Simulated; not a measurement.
## Ga_Al (+1) in a 80-atom cell of Al2O3 (R-3c)

Aim: the structure, spin and electronic states of Ga_Al in Al2O3 (R-3c) with charge +1. The model is a cell of 80 host atoms with 1 Al taken out and 1 Ga put in.

Program: an electronic-structure code. Level of theory: plane-wave PAW DFT, PBEsol; relaxation and single points of a defect supercell at fixed charge in a uniform background. Results are calculated unless marked as measured.

### Step 1. Set-up

The cell holds 80 atoms: 31 Al, 1 Ga and 48 O. Cell: a = 10.278 Å, b = 10.278 Å, c = 10.278 Å, α = 55.3°, β = 55.3°, γ = 55.3°. It derives from Al2O3 (space group R-3c). Nearest the centre at fractional (0.426, 0.426, 0.426): Ga2 at 0.00 Å, O49 at 1.86 Å, O20 at 1.86 Å, O26 at 1.86 Å, O47 at 1.97 Å, O25 at 1.97 Å, O18 at 1.97 Å, Al1 at 2.66 Å. The cell carries charge +1.

Screening for the image-charge correction: ε∞ = (3.29, 3.29, 3.26), ε0 = (9.66, 9.66, 11.75), from a response run on this crystal (DFPT, PBEsol) at that run's own cell.

The cell's shortest repeat is 9.5 Å.

The total moment is held at 1 μB.

### Step 2. Relaxing the atoms, PBEsol

Random displacements of about 0.05 Å break the site symmetry at the start, so that the relaxation can reach a distorted minimum if there is one. Forces are taken at one point at (¼, ¼, ¼). The cell holds 1 electron fewer than the neutral one, with a uniform background that keeps it neutral on the whole. The electron count is odd, so at least one spin is unpaired; this run locks the moment at 1 μB.

File qp1_M1.relax/input.yaml:

```yaml
crystal:
  lattice:
    - [4.77330533, 2.75586912, 8.67524507]
    - [-4.77330533, 2.75586912, 8.67524507]
    - [0.0, -5.51173823, 8.67524507]
  atoms:
    - { symbol: Al, position: [0.3239766, 0.3239766, 0.3239766] }
    - { symbol: Ga, position: [0.4260234, 0.4260234, 0.4260234] }
    - { symbol: Al, position: [0.0739766, 0.0739766, 0.0739766] }
    - { symbol: Al, position: [0.1760234, 0.1760234, 0.1760234] }
    - { symbol: O, position: [0.22208415, 0.02791585, 0.375] }
    - { symbol: O, position: [0.47208415, 0.125, 0.27791585] }
    - { symbol: O, position: [0.02791585, 0.375, 0.22208415] }
    - { symbol: O, position: [0.375, 0.22208415, 0.02791585] }
    - { symbol: O, position: [0.125, 0.27791585, 0.47208415] }
    - { symbol: O, position: [0.27791585, 0.47208415, 0.125] }
    - { symbol: Al, position: [0.3239766, 0.3239766, 0.8239766] }
    - { symbol: Al, position: [0.4260234, 0.4260234, 0.9260234] }
    - { symbol: Al, position: [0.0739766, 0.0739766, 0.5739766] }
    - { symbol: Al, position: [0.1760234, 0.1760234, 0.6760234] }
    - { symbol: O, position: [0.22208415, 0.02791585, 0.875] }
    - { symbol: O, position: [0.47208415, 0.125, 0.77791585] }
    - { symbol: O, position: [0.02791585, 0.375, 0.72208415] }
    - { symbol: O, position: [0.375, 0.22208415, 0.52791585] }
    - { symbol: O, position: [0.125, 0.27791585, 0.97208415] }
    - { symbol: O, position: [0.27791585, 0.47208415, 0.625] }
    - { symbol: Al, position: [0.3239766, 0.8239766, 0.3239766] }
    - { symbol: Al, position: [0.4260234, 0.9260234, 0.4260234] }
    - { symbol: Al, position: [0.0739766, 0.5739766, 0.0739766] }
    - { symbol: Al, position: [0.1760234, 0.6760234, 0.1760234] }
    - { symbol: O, position: [0.22208415, 0.52791585, 0.375] }
    - { symbol: O, position: [0.47208415, 0.625, 0.27791585] }
    - { symbol: O, position: [0.02791585, 0.875, 0.22208415] }
    - { symbol: O, position: [0.375, 0.72208415, 0.02791585] }
    - { symbol: O, position: [0.125, 0.77791585, 0.47208415] }
    - { symbol: O, position: [0.27791585, 0.97208415, 0.125] }
    - { symbol: Al, position: [0.3239766, 0.8239766, 0.8239766] }
    - { symbol: Al, position: [0.4260234, 0.9260234, 0.9260234] }
    - { symbol: Al, position: [0.0739766, 0.5739766, 0.5739766] }
    - { symbol: Al, position: [0.1760234, 0.6760234, 0.6760234] }
    - { symbol: O, position: [0.22208415, 0.52791585, 0.875] }
    - { symbol: O, position: [0.47208415, 0.625, 0.77791585] }
    - { symbol: O, position: [0.02791585, 0.875, 0.72208415] }
    - { symbol: O, position: [0.375, 0.72208415, 0.52791585] }
    - { symbol: O, position: [0.125, 0.77791585, 0.97208415] }
    - { symbol: O, position: [0.27791585, 0.97208415, 0.625] }
    - { symbol: Al, position: [0.8239766, 0.3239766, 0.3239766] }
    - { symbol: Al, position: [0.9260234, 0.4260234, 0.4260234] }
    - { symbol: Al, position: [0.5739766, 0.0739766, 0.0739766] }
    - { symbol: Al, position: [0.6760234, 0.1760234, 0.1760234] }
    - { symbol: O, position: [0.72208415, 0.02791585, 0.375] }
    - { symbol: O, position: [0.97208415, 0.125, 0.27791585] }
    - { symbol: O, position: [0.52791585, 0.375, 0.22208415] }
    - { symbol: O, position: [0.875, 0.22208415, 0.02791585] }
    - { symbol: O, position: [0.625, 0.27791585, 0.47208415] }
    - { symbol: O, position: [0.77791585, 0.47208415, 0.125] }
    - { symbol: Al, position: [0.8239766, 0.3239766, 0.8239766] }
    - { symbol: Al, position: [0.9260234, 0.4260234, 0.9260234] }
    - { symbol: Al, position: [0.5739766, 0.0739766, 0.5739766] }
    - { symbol: Al, position: [0.6760234, 0.1760234, 0.6760234] }
    - { symbol: O, position: [0.72208415, 0.02791585, 0.875] }
    - { symbol: O, position: [0.97208415, 0.125, 0.77791585] }
    - { symbol: O, position: [0.52791585, 0.375, 0.72208415] }
    - { symbol: O, position: [0.875, 0.22208415, 0.52791585] }
    - { symbol: O, position: [0.625, 0.27791585, 0.97208415] }
    - { symbol: O, position: [0.77791585, 0.47208415, 0.625] }
    - { symbol: Al, position: [0.8239766, 0.8239766, 0.3239766] }
    - { symbol: Al, position: [0.9260234, 0.9260234, 0.4260234] }
    - { symbol: Al, position: [0.5739766, 0.5739766, 0.0739766] }
    - { symbol: Al, position: [0.6760234, 0.6760234, 0.1760234] }
    - { symbol: O, position: [0.72208415, 0.52791585, 0.375] }
    - { symbol: O, position: [0.97208415, 0.625, 0.27791585] }
    - { symbol: O, position: [0.52791585, 0.875, 0.22208415] }
    - { symbol: O, position: [0.875, 0.72208415, 0.02791585] }
    - { symbol: O, position: [0.625, 0.77791585, 0.47208415] }
    - { symbol: O, position: [0.77791585, 0.97208415, 0.125] }
    - { symbol: Al, position: [0.8239766, 0.8239766, 0.8239766] }
    - { symbol: Al, position: [0.9260234, 0.9260234, 0.9260234] }
    - { symbol: Al, position: [0.5739766, 0.5739766, 0.5739766] }
    - { symbol: Al, position: [0.6760234, 0.6760234, 0.6760234] }
    - { symbol: O, position: [0.72208415, 0.52791585, 0.875] }
    - { symbol: O, position: [0.97208415, 0.625, 0.77791585] }
    - { symbol: O, position: [0.52791585, 0.875, 0.72208415] }
    - { symbol: O, position: [0.875, 0.72208415, 0.52791585] }
    - { symbol: O, position: [0.625, 0.77791585, 0.97208415] }
    - { symbol: O, position: [0.77791585, 0.97208415, 0.625] }
  host:
    repeats: [2, 2, 2]
    atoms:
      - { symbol: Al, position: [0.6479532, 0.6479532, 0.6479532] }
      - { symbol: Al, position: [0.8520468, 0.8520468, 0.8520468] }
      # ... 8 more atoms of the perfect host
total_charge: 1
basis:
  ecutwfc: 420
  xc_grid: 2
hamiltonian:
  xc: pbesol
  pseudopotentials: { kind: paw, paw: { folder: soft_1 }, xc_functional: pbe }
kpoints:
  mp_grid: { grid: [1, 1, 1], shift: [0.25, 0.25, 0.25] }
magnetization:
  spin_polarized: true
  initial_magnetization: 1
  spin_locking: { lock_magnetization: hard }
scf:
  occupations: { method: fixed }
  max_iter: 60
output:
  forces: true
  charged_corrections:
    epsilon: [3.29, 3.29, 3.26]
    static_epsilon: [9.66, 9.66, 11.75]
    defect_position: [0.426023, 0.426023, 0.426023]
relax:
  f_tol: 0.02
  max_steps: 80
  random_displacement: { amplitude: 0.05, seed: 9923 }
checkpoint:
  write: "../qp1_M1.relax.run"
  compress: false
  write_wavefunctions: true
  write_every: 100000
```

Run with:

```
dft run input.yaml --threads 4 --pin off --max-ram 7536MiB --backend cpu --events-out ev --progress --plain --runs-dir out
```

Numbers of over 12 decimals in the logs are rounded to 6 here.

The log of the run:

```text
[... repeated set-up lines and file paths are left out, and long positions are rounded to six places ...]
Engine: dft, x86_64-unknown-linux-gnu
Pseudopotentials: kind: paw
Pseudopotential: Al, paw, valence charge 3, recommended cutoff 420 eV (normal), soft_1/Al.paw
Pseudopotential: Ga, paw, valence charge 13, recommended cutoff 420 eV (normal), soft_1/Ga.paw
Pseudopotential: O, paw, valence charge 6, recommended cutoff 420 eV (normal), soft_1/O.paw
Functional definition: PBEsol
  exchange = pbesol_x
  correlation = pbesol_c
Crystal: 80 atoms, lattice volume = 684.717 Å³
Basis set: ecut = 420 eV, 13355 PW (Γ), exchange–correlation on 144×144×144 points (8 copies of the dense FFT grid, shifted against one another)
Bands: 277, of which v1, the nominal top of the filled ones, is band 197 counted from 1 (196 counted from 0)
Symmetry: 1 space group operations
k-points: 1
Non-local potential: Al, projectors of the file, l = 0: 2, l = 1: 2, l = 2: 1
Non-local potential: Ga, projectors of the file, l = 0: 2, l = 1: 2, l = 2: 3, l = 3: 1
Non-local potential: O, projectors of the file, l = 0: 2, l = 1: 2, l = 2: 1
PAW form: soft (Blöchl's): semilocal exchange-correlation on the pseudo side does not see the compensation charge
PAW frozen core: Al, regenerated for the run's functional, and the local potential with it (the file was generated under x = pbe(κ = 0.804, μ = 0.219515), c = pbe(β = 0.066725))
PAW frozen core: Ga, regenerated for the run's functional, and the local potential with it (the file was generated under x = pbe(κ = 0.804, μ = 0.219515), c = pbe(β = 0.066725))
PAW frozen core: O, regenerated for the run's functional, and the local potential with it (the file was generated under x = pbe(κ = 0.804, μ = 0.219515), c = pbe(β = 0.066725))
PAW one-centre angular grid: Al, 110 points (default); XC on 64 Gauss nodes
PAW one-centre angular grid: Ga, 590 points (default); XC on 64 Gauss nodes
PAW one-centre angular grid: O, 110 points (default); XC on 64 Gauss nodes
Initial density: superposition of atomic densities (chi_scale 0.1, normalization cell, long waves kept (reshape's long-wave potential 0.37 eV rms))
Starting moments: Σ|m| = 1 μB on 80 of 80 sites
Initial wavefunctions: pseudopotential atomic-orbital guess
Functional: x = pbesol(κ = 0.804, μ = 0.123457), c = pbesol(β = 0.046)
SCF iter   1: F=—  HF=-47081.976930 eV  |F-HF|=—  |Δ(HF+E_count)|=         —  Δρ=6.27e-2 (↑6.27e-2 ↓6.16e-2)  dr2=9.95e1  dr2_m=6.48e-2  M=1.000 μB ∫|m|=1.008 μB  β_m=0.30  ethr=3.10e-3  ⟨swp⟩=5.0  Hψ=1660  notcnv=0  defer=156
preconditioner: auto → Resta (q_TF=auto, 2.487 Å⁻¹)  ε∞=3.3  [insulator: Δε(μ)=0.061 eV  Ē_g=18.568 eV  n_scr=174 (ndim 8)  ℏωp=28.1 eV  f_vac=0.000  ε∞_Penn≈3.3]
spin=Collinear: Resta preconditioning applied to the charge; magnetization (m = ρ↑ − ρ↓) channel mixes plain (no charge-response kernel on spin).
SCF iter   2: F=—  HF=-47060.191026 eV  |F-HF|=—  |Δ(HF+E_count)|=    2.18e1  Δρ=3.14e-2 (↑3.14e-2 ↓3.08e-2)  dr2=2.65e1  dr2_m=1.85e-2  M=1.000 μB ∫|m|=1.018 μB  β_m=0.44  ethr=3.10e-3  ⟨swp⟩=2.5  Hψ=971  notcnv=0  defer=157
SCF iter   3: F=—  HF=-47052.621739 eV  |F-HF|=—  |Δ(HF+E_count)|=    7.57e0  Δρ=1.31e-2 (↑1.25e-2 ↓1.31e-2)  dr2=2.63e0  dr2_m=1.54e-2  M=1.000 μB ∫|m|=1.056 μB  β_m=0.62  ethr=3.10e-3  ⟨swp⟩=2.5  Hψ=802  notcnv=0  defer=157
SCF iter   4: F=—  HF=-47052.265913 eV  |F-HF|=—  |Δ(HF+E_count)|=   3.56e-1  Δρ=9.58e-3 (↑5.34e-3 ↓9.58e-3)  dr2=1.32e0  dr2_m=5.65e-2  M=1.000 μB ∫|m|=1.105 μB  β_m=0.52  ethr=6.68e-4  ⟨swp⟩=2.0  Hψ=919  notcnv=0  defer=157
SCF iter   5: F=—  HF=-47052.057675 eV  |F-HF|=—  |Δ(HF+E_count)|=   2.08e-1  Δρ=5.31e-3 (↑1.61e-3 ↓5.31e-3)  dr2=3.33e-1  dr2_m=3.74e-2  M=1.000 μB ∫|m|=1.094 μB  β_m=0.54  ethr=3.36e-4  ⟨swp⟩=2.5  Hψ=601  notcnv=0  defer=157
SCF iter   6: F=—  HF=-47052.052655 eV  |F-HF|=—  |Δ(HF+E_count)|=   5.02e-3  Δρ=2.92e-3 (↑1.27e-3 ↓2.92e-3)  dr2=9.16e-2  dr2_m=9.62e-3  M=1.000 μB ∫|m|=1.094 μB  β_m=0.54  ethr=8.48e-5  ⟨swp⟩=3.0  Hψ=582  notcnv=0  defer=157
SCF iter   7: F=—  HF=-47052.046493 eV  |F-HF|=—  |Δ(HF+E_count)|=   6.16e-3  Δρ=1.39e-3 (↑7.10e-4 ↓1.39e-3)  dr2=1.88e-2  dr2_m=2.82e-3  M=1.000 μB ∫|m|=1.094 μB  β_m=0.64  ethr=2.33e-5  ⟨swp⟩=3.0  Hψ=645  notcnv=0  defer=157
SCF iter   8: F=—  HF=-47052.047563 eV  |F-HF|=—  |Δ(HF+E_count)|=   1.07e-3  Δρ=1.06e-3 (↑2.67e-4 ↓1.06e-3)  dr2=1.17e-2  dr2_m=1.49e-3  M=1.000 μB ∫|m|=1.099 μB  β_m=0.61  ethr=4.80e-6  ⟨swp⟩=2.0  Hψ=602  notcnv=0  defer=157
SCF iter   9: F=—  HF=-47052.046958 eV  |F-HF|=—  |Δ(HF+E_count)|=   6.06e-4  Δρ=8.41e-4 (↑1.56e-4 ↓8.41e-4)  dr2=6.11e-3  dr2_m=9.59e-4  M=1.000 μB ∫|m|=1.096 μB  β_m=0.49  ethr=2.98e-6  ⟨swp⟩=3.0  Hψ=741  notcnv=0  defer=157
SCF iter  10: F=—  HF=-47052.046995 eV  |F-HF|=—  |Δ(HF+E_count)|=   3.71e-5  Δρ=4.91e-4 (↑8.97e-5 ↓4.91e-4)  dr2=1.47e-3  dr2_m=3.87e-4  M=1.000 μB ∫|m|=1.100 μB  β_m=0.46  ethr=1.55e-6  ⟨swp⟩=1.0  Hψ=554  notcnv=0  defer=156
SCF iter  11: F=—  HF=-47052.046932 eV  |F-HF|=—  |Δ(HF+E_count)|=   6.33e-5  Δρ=2.10e-4 (↑5.93e-5 ↓2.10e-4)  dr2=3.75e-4  dr2_m=7.86e-5  M=1.000 μB ∫|m|=1.098 μB  β_m=0.51  ethr=3.74e-7  ⟨swp⟩=1.5  Hψ=404  notcnv=0  defer=157
[...]
relax step   2: F+E_penalty+E_count = -47053.28711380 eV  Δ(F+E_penalty+E_count) = -1.240e0 eV  max|allowed force component| = 9.684e-1 eV/Å  Δτ_max = 0.0547 Å  (8 SCF iters, dr2 threshold 1.00e-4 eV, accepted)
relax step   3: F+E_penalty+E_count = -47053.99824192 eV  Δ(F+E_penalty+E_count) = -7.111e-1 eV  max|allowed force component| = 2.115e-1 eV/Å  Δτ_max = 0.0624 Å  (8 SCF iters, dr2 threshold 5.86e-5 eV, accepted)
relax step   4: F+E_penalty+E_count = -47054.00785269 eV  Δ(F+E_penalty+E_count) = -9.611e-3 eV  max|allowed force component| = 7.427e-2 eV/Å  Δτ_max = 0.0147 Å  (8 SCF iters, dr2 threshold 2.79e-6 eV, accepted)
relax step   5: F+E_penalty+E_count = -47054.01151981 eV  Δ(F+E_penalty+E_count) = -3.667e-3 eV  max|allowed force component| = 6.510e-2 eV/Å  Δτ_max = 0.0125 Å  (12 SCF iters, accepted)
relax step   6: F+E_penalty+E_count = -47054.01448050 eV  Δ(F+E_penalty+E_count) = -2.961e-3 eV  max|allowed force component| = 1.224e-2 eV/Å  Δτ_max = 0.0042 Å  (8 SCF iters, dr2 threshold 5.23e-7 eV, accepted)
relax step   7: F+E_penalty+E_count = -47054.01448051 eV  Δ(F+E_penalty+E_count) = -5.537e-9 eV  max|allowed force component| = 1.218e-2 eV/Å  Δτ_max = 0.0000 Å  (3 SCF iters, accepted)
[...]
relax step   8: F+E_penalty+E_count = -47054.01452252 eV  Δ(F+E_penalty+E_count) = -4.202e-5 eV  max|allowed force component| = 5.077e-3 eV/Å  Δτ_max = 0.0007 Å  (7 SCF iters, accepted)
NSCF: frozen V_eff on 1 k-points
the band table was solved once a step of the walk had ended and its energy, with any forces and stress, was formed, with the checks that follow a solve (2845 applications of the Hamiltonian). They found nothing against the state; [...]
SCF converged after 7 iterations
Stability checked in part: among states of this total moment the steps that led to this state did not find it unstable. No probe was made; neither looks for a lower state of another moment (fixed_total_moment; see scf.lower_state_search)
Magnetization: 1.0000 μB (197.0000 up, 196.0000 down)
Absolute magnetization: 1.1091 μB (∫|ρ↑−ρ↓|, with the PAW one-centre terms)
Spin contamination: 0.0002 ħ² per cell (⟨S²⟩ above its minimum at these occupations)
Per-site moments (μB) at R_I (Å): [(-0.000202761, 0.768980), (0.000857055, 0.780732), (-0.000183184, 0.766415), [... 77 left out ...]
Free energy (F): -47054.014523 eV
Harris-Foulkes:  -47054.014523 eV  (|F-HF|=6.98e-10)
Internal energy: -47054.014523 eV  (E = F + TS)
E sigma→0 (E₀):  -47054.014523 eV
Fermi energy:    7.545849 (↑ 7.525145, ↓ 7.545849) eV
--- Per-component energies (eV) ---
  E_band       = 427.898795
  E_kinetic    = 9159.088064
  E_local      = -17506.654782  (includes V_loc(G=0)·N_el)
  E_nonlocal   = 2730.796452
  E_hartree    = 7055.957078
  E_xc         = -4691.338332
  E_vxc        = -5423.107817  (∫ρ·V_xc dr)
  E_paw        = -23682.056136  (= ΣΔE_a)
  E_vpaw       = -2644.175211  (= ΣTr[D̂ρ^β])
  E_aug_tail   = 0.037748  (compensation charges beyond the density's cutoff)
  E_ewald      = -20122.994725
  E_core_change = 3.150110  (= ΣΔE_core)
  E_smearing   = -0.000000  (= −TS)
  E_closure    = -0.000000  (closes the sum)
  E_deformation_potential = 18.635706  (in the stress; not in F)
  Σ components = -47054.014523   (vs F -47054.014523, Δ=0.00e0)
--- Forces (eV/Å), atoms counted from 1 ---
  atom   1  Al     0.00261404    -0.00038322    -0.00470701
  atom   2  Ga    -0.00507666     0.00062328    -0.00266288
  [... 15 atoms left out ...]
  atom  18  O     -0.00035091     0.00062744    -0.00217153
  [... 1 atom left out ...]
  atom  20  O      0.00154934     0.00029286    -0.00156263
  [... 4 atoms left out ...]
  atom  25  O      0.00128884     0.00040131     0.00191620
  atom  26  O     -0.00056212     0.00151448     0.00060893
  [... 20 atoms left out ...]
  atom  47  O      0.00320544    -0.00429010    -0.00327378
  [... 1 atom left out ...]
  atom  49  O      0.00378500    -0.00155126    -0.00119454
  [... 3 atoms left out ...]
  atom  53  Al    -0.00001925     0.00145658     0.00035054
  [... 9 atoms left out ...]
  atom  63  Al    -0.00053881     0.00093769     0.00256803
  [... 17 atoms left out ...]
  max |Σ_I F_I| component: 1.10e-5 eV/Å
--- Charged-cell corrections in eV (Makov–Payne, q = +1.000 e, ε = [9.660, 9.660, 11.750]) ---
  F (periodic)     = -47054.014523  (uncorrected; the corrections below are reported, never added to it)
  E_corr1          = +0.228800  (monopole, q²α_M/2ε̄L, of the cell on which ε is isotropic)
  F Makov-Payne    = -47053.785723  (F + E_corr1; no measured alignment; for a localised charge, not one spread in a band: unchecked)
  no potential alignment in this run, which stands beside a crystal: run the host's input off dft write-host-input, and read the two finished runs by dft place-levels (neither reads a slab, a wire or a sheet, whose cell leaves a vacuum)
--- Band table (eV) ---
  k-point 0 ↑: bands = ["-11.4983", "-10.9786", "-10.5446", "-10.5106", [... 269 left out ...] "20.6398", "20.6926", "20.7293", "20.7662"]
  k-point 0 ↓: bands = ["-11.4729", "-10.9521", "-10.5169", "-10.4846", [... 269 left out ...] "20.6497", "20.7029", "20.7399", "20.7719"]
--- Relaxed structure (8 steps of the walk, 8 accepted, 0 SCFs on fresh bases) ---
  F+E_penalty+E_count = -47054.01452252 eV   max|allowed force component| = 5.077e-3 eV/Å
  atoms:
    - { symbol: Al, position: [0.324382, 0.324373, 0.324503] }
    - { symbol: Ga, position: [0.427994, 0.428963, 0.428954] }
    [... 15 atoms left out ...]
    - { symbol: O, position: [0.375560, 0.216741, 0.529353] }
    [... 1 atom left out ...]
    - { symbol: O, position: [0.271770, 0.472967, 0.632258] }
    [... 4 atoms left out ...]
    - { symbol: O, position: [0.216717, 0.528237, 0.376806] }
    - { symbol: O, position: [0.472661, 0.632355, 0.271784] }
    [... 20 atoms left out ...]
    - { symbol: O, position: [0.528280, 0.375466, 0.217817] }
    [... 1 atom left out ...]
    - { symbol: O, position: [0.632126, 0.272062, 0.472532] }
    [... 3 atoms left out ...]
    - { symbol: Al, position: [0.574554, 0.071850, 0.574935] }
    [... 9 atoms left out ...]
    - { symbol: Al, position: [0.574182, 0.574855, 0.072698] }
    [... 17 atoms left out ...]
```

Wall time 2.2 min (4 threads of Intel Xeon Platinum 8175M at 2.50GHz (Skylake/Cascade Lake), shared host); peak memory 2.4 GiB.

Relaxation path:

```csv
step,energy less that of the first step (eV),largest force component (eV/Å)
1,0.0000,2.0369
2,-1.2402,0.9684
3,-1.9513,0.2115
4,-1.9609,0.0743
5,-1.9646,0.0651
6,-1.9676,0.0122
7,-1.9676,0.0122
8,-1.9676,0.0051
```

The atoms that moved most (Å, from the sites as typed, ahead of the random displacement, the mean shift of all atoms taken out):

```csv
atom,dx,dy,dz,length
O26,-0.030,0.058,0.013,0.067
Ga2,-0.002,0.000,0.066,0.066
O49,0.064,0.004,0.013,0.065
O20,-0.031,-0.052,0.015,0.063
O18,0.030,-0.019,-0.031,0.047
O25,-0.025,-0.021,-0.030,0.045
O47,0.002,0.028,-0.032,0.043
Al41,0.014,0.015,0.010,0.023
```

The largest force component ends at 0.0051 eV/Å, within the tolerance of 0.02 eV/Å. The energy fell by 1.97 eV, counted from the randomly displaced start.

Neighbours of Ga2 at the end:

```csv
atom,distance (Å)
O20,1.893
O26,1.897
O49,1.898
O25,2.056
O47,2.060
O18,2.063
Al1,2.712
Al33,2.823
Al63,2.824
Al53,2.831
```

(Part 1 of 2 ends here.)

[Logs are printed without paths, hosts, clocks, repeated set-up lines and the standing remarks that a program may print on its own settings, such as how far it seeks lower states.]

[Hosts, paths, dates, database ids (printed as entryN), source tags and the programs' standing remarks are cut or masked in the printed files.]

[A defect's name tells the site on which it was built; relaxed atoms can leave that site.]

[For some hosts the program warned that the k-mesh of the response run may be too coarse for force constants and the static dielectric constant; such warnings are not shown here.]
